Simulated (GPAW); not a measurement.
# CuI (Cmcm): G0W0 on several meshes in GPAW

Wanted: mesh dependence and cost of G0W0 for CuI (Cmcm).

Method: LDA and many-body steps on it, plane waves, in GPAW 26.7.0.

This is a report of a sequence of runs, with most program output left out.

## Step 1: The starting structure

The structure is orthorhombic, space group Cmcm (No. 63). The conventional cell has a = 7.466 Å, b = 7.422 Å, c = 4.307 Å, α = 90.00°, β = 90.00°, γ = 90.00°. Cu has 2 Cu at 2.46 Å and 3 I at 2.58 to 2.59 Å nearest. Nearest to I lie 3 Cu at 2.58 to 2.59 Å. Farther neighbours and most contacts between anions are not listed.

Structure file:

```xyz
4
Lattice="3.7332 -3.7111 0.0000 3.7332 3.7111 0.0000 0.0000 0.0000 4.3070" Properties=species:S:1:pos:R:3 pbc="T T T"
Cu    3.7332    0.5905    3.2302
Cu    3.7332   -0.5905    1.0767
I     3.7332   -2.0043    3.2302
I     3.7332    2.0043    1.0767
```

The cell and positions are those that the Materials Project relaxed with its own functionals (PBE, PBE+U or r2SCAN), kept fixed. This is not the form that CuI usually takes at ambient conditions. Spin-orbit coupling is left out unless a step names it.

## Step 2: Empty states on the mesh, 2×2×2 mesh, 411 bands

This step: GPAW 26.7.0; DFT, LDA, plane waves, PAW.

The sums over transitions need many empty states on a uniform mesh; this step solves for them.

run.py reads:

```python
import json
import numpy as np
from gpaw.mpi import world
from gpaw import GPAW

calc = GPAW('gs.gpw').fixed_density(kpts={'size': (2, 2, 2), 'gamma': True},
    parallel={'domain': 1, 'band': 1},
    txt='nscf.txt')
calc.diagonalize_full_hamiltonian(nbands=411)
calc.write('full.gpw', mode='all')
res = {}
kpts = calc.get_ibz_k_points()
res['kpts'] = kpts
res['eigenvalues'] = [calc.get_eigenvalues(kpt=k) for k in range(len(kpts))]
res['n_electrons'] = calc.get_number_of_electrons()

if world.rank == 0:
    with open('result.json', 'w') as f:
        json.dump(res, f, default=lambda x: x.tolist())
```

Started as:

```sh
mpirun -n 4 gpaw python run.py
```

Wall time 1.7 min (4 MPI ranks of Arm Neoverse V2, shared host); peak memory 4.8 GiB.

This step gave:

* gap: 0.8663 eV
* k of the valence top: 0, 0, 0
* k of the conduction bottom: 0, 0, 0
* least direct gap: 0.8663 eV
* k points computed: 6
* lowest point of the top converged band, above the valence top: 120.6222 eV

On this mesh the gap is 0.866 eV.

## Step 3: 2×2×2

G0W0 replaces the xc potential by the self-energy, built once from these orbitals. Only a window of levels is corrected, while the sums run over the empty bands that the input names.

This step: G0W0 on LDA, plane waves, PAW.

run.py reads:

```python
import json
import numpy as np
from gpaw.mpi import world
from gpaw.response.g0w0 import G0W0

gw = G0W0('full.gpw',
    filename='gw',
    kpts=[0],
    bands=(16, 20),
    ecut=39,
    nbands=66,
    integrate_gamma='WS',
    ppa=True)
gw.calculate()
res = {mode: {k: v for k, v in r.items() if k != 'sigma_eskwn'}
       for mode, r in gw.all_results.items()}

if world.rank == 0:
    with open('result.json', 'w') as f:
        json.dump(res, f, default=lambda x: x.tolist())
```

Started as:

```sh
mpirun -n 4 gpaw python run.py
```

Elapsed: 8 s, on 4 MPI ranks; peak memory 1.3 GiB; 31 s of CPU time.

Numbers from this step:

* G0W0 gap on the points computed: 2.549 eV
* least direct G0W0 gap on the computed points: 2.549 eV
* Z at the valence top: 0.7560
* Z at the conduction bottom: 0.8024
* starting gap on the mesh: 0.8663 eV
* k of the valence top: 0, 0, 0
* k of the conduction bottom: 0, 0, 0

The gap on the mesh goes from 0.87 eV to 2.55 eV, a correction of +1.68 eV.

## Step 4: Empty states on the mesh, 4×4×4 mesh, 76 bands

This step: DFT, LDA, plane waves, PAW.

run.py reads:

```python
import json
import numpy as np
from gpaw.mpi import world
from gpaw import GPAW

calc = GPAW('gs.gpw').fixed_density(kpts={'size': (4, 4, 4), 'gamma': True},
    nbands=88,
    convergence={'bands': 76},
    txt='nscf.txt')
calc.write('full.gpw', mode='all')
res = {}
kpts = calc.get_ibz_k_points()
res['kpts'] = kpts
res['eigenvalues'] = [calc.get_eigenvalues(kpt=k) for k in range(len(kpts))]
res['n_electrons'] = calc.get_number_of_electrons()

if world.rank == 0:
    with open('result.json', 'w') as f:
        json.dump(res, f, default=lambda x: x.tolist())
```

Started as:

```sh
mpirun -n 4 gpaw python run.py
```

The job ended after 45 s (4 MPI ranks; peak memory 0.99 GiB; 3 min of CPU time).

This step gave:

- gap: 0.8663 eV
- k of the valence top: 0, 0, 0
- k of the conduction bottom: 0, 0, 0
- least direct gap: 0.8663 eV
- k points computed: 24
- lowest point of the top converged band, above the valence top: 30.39 eV

On this mesh the gap is 0.866 eV.

## Step 5: 4×4×4

This step: G0W0 on LDA, plane waves, PAW.

run.py reads:

```python
import json
import numpy as np
from gpaw.mpi import world
from gpaw.response.g0w0 import G0W0

gw = G0W0('full.gpw',
    filename='gw',
    kpts=[0],
    bands=(16, 20),
    ecut=39,
    nbands=66,
    integrate_gamma='WS',
    ppa=True)
gw.calculate()
res = {mode: {k: v for k, v in r.items() if k != 'sigma_eskwn'}
       for mode, r in gw.all_results.items()}

if world.rank == 0:
    with open('result.json', 'w') as f:
        json.dump(res, f, default=lambda x: x.tolist())
```

Started as:

```sh
mpirun -n 4 gpaw python run.py
```

Elapsed: 81 s, on 4 MPI ranks; peak memory 1.8 GiB; 5.4 min of CPU time.

Numbers from this step:

```yaml
g0w0_gap_on_the_points_computed: 2.680 eV
least_direct_g0w0_gap_on_the_computed_points: 2.680 eV
z_at_the_valence_top: 0.7664
z_at_the_conduction_bottom: 0.8129
starting_gap_on_the_mesh: 0.8663 eV
k_of_the_valence_top: 0, 0, 0
k_of_the_conduction_bottom: 0, 0, 0
```

Against G0W0 in GPAW (2×2×2 mesh, 66 bands, screening to 39 eV, Godby-Needs plasmon pole), the gap moves by +0.131 eV.

## Step 6: Side by side

Times are wall times on 4 MPI ranks of Arm Neoverse V2, shared host, good to a factor of about two.

```csv
run,mesh,bands,screening cutoff (eV),DFT gap (eV),gap on the mesh (eV),direct (eV),time
2×2×2,2×2×2,66,39,0.866,2.549,2.549,8 s
4×4×4,4×4×4,66,39,0.866,2.680,2.680,81 s
```

## Step 7: What came out

- 2×2×2: 2.549 eV
- 4×4×4: 2.680 eV
- known limits: not at the basis limit; d shell near the gap, gap tends to lie low; no spin-orbit coupling; coarse k mesh

**Reading.** 4×4×4: +0.131 eV against 2×2×2. Bands and cutoff are finite, so the gap is not at the basis limit. The miss can reach some tenths of an eV and take either sign; the mesh is an error of its own. These stock PAW sets were not made for GW; the filled d or f shell of I lies in the frozen core, which bears on start and correction. In the G0W0 runs levels were corrected at 1 k point alone, so a gap called «on the mesh» is the least over those, and an edge elsewhere would be missed. The 2×2×2 mesh is coarse for this cell, which bears on the long-range parts of exchange and screening. Mesh or cutoff lie under what a gap needs, so these runs test behaviour and cost; their gaps are not to be quoted. A d shell, filled or nearly so, lies near the gap. One-shot GW converges very slowly in bands there, not always from below, and on a semilocal start the gap tends to come out low; starts rich in exact exchange can overshoot instead. The many-body steps are scalar-relativistic: spin-orbit coupling is not in them.

[Paths, hosts, dates, memory and timing lines, banners, echoed tables and standing remarks are left out of the program output.]

[Logs are printed without paths, hosts, clocks, repeated set-up lines and the standing remarks that a program may print on its own settings, such as how far it seeks lower states.]

[Runs of the session that timed out or met a known fault of the program may be left out.]

[Hosts, paths, dates, database ids (printed as entryN), source tags and the programs' standing remarks are cut or masked in the printed files.]
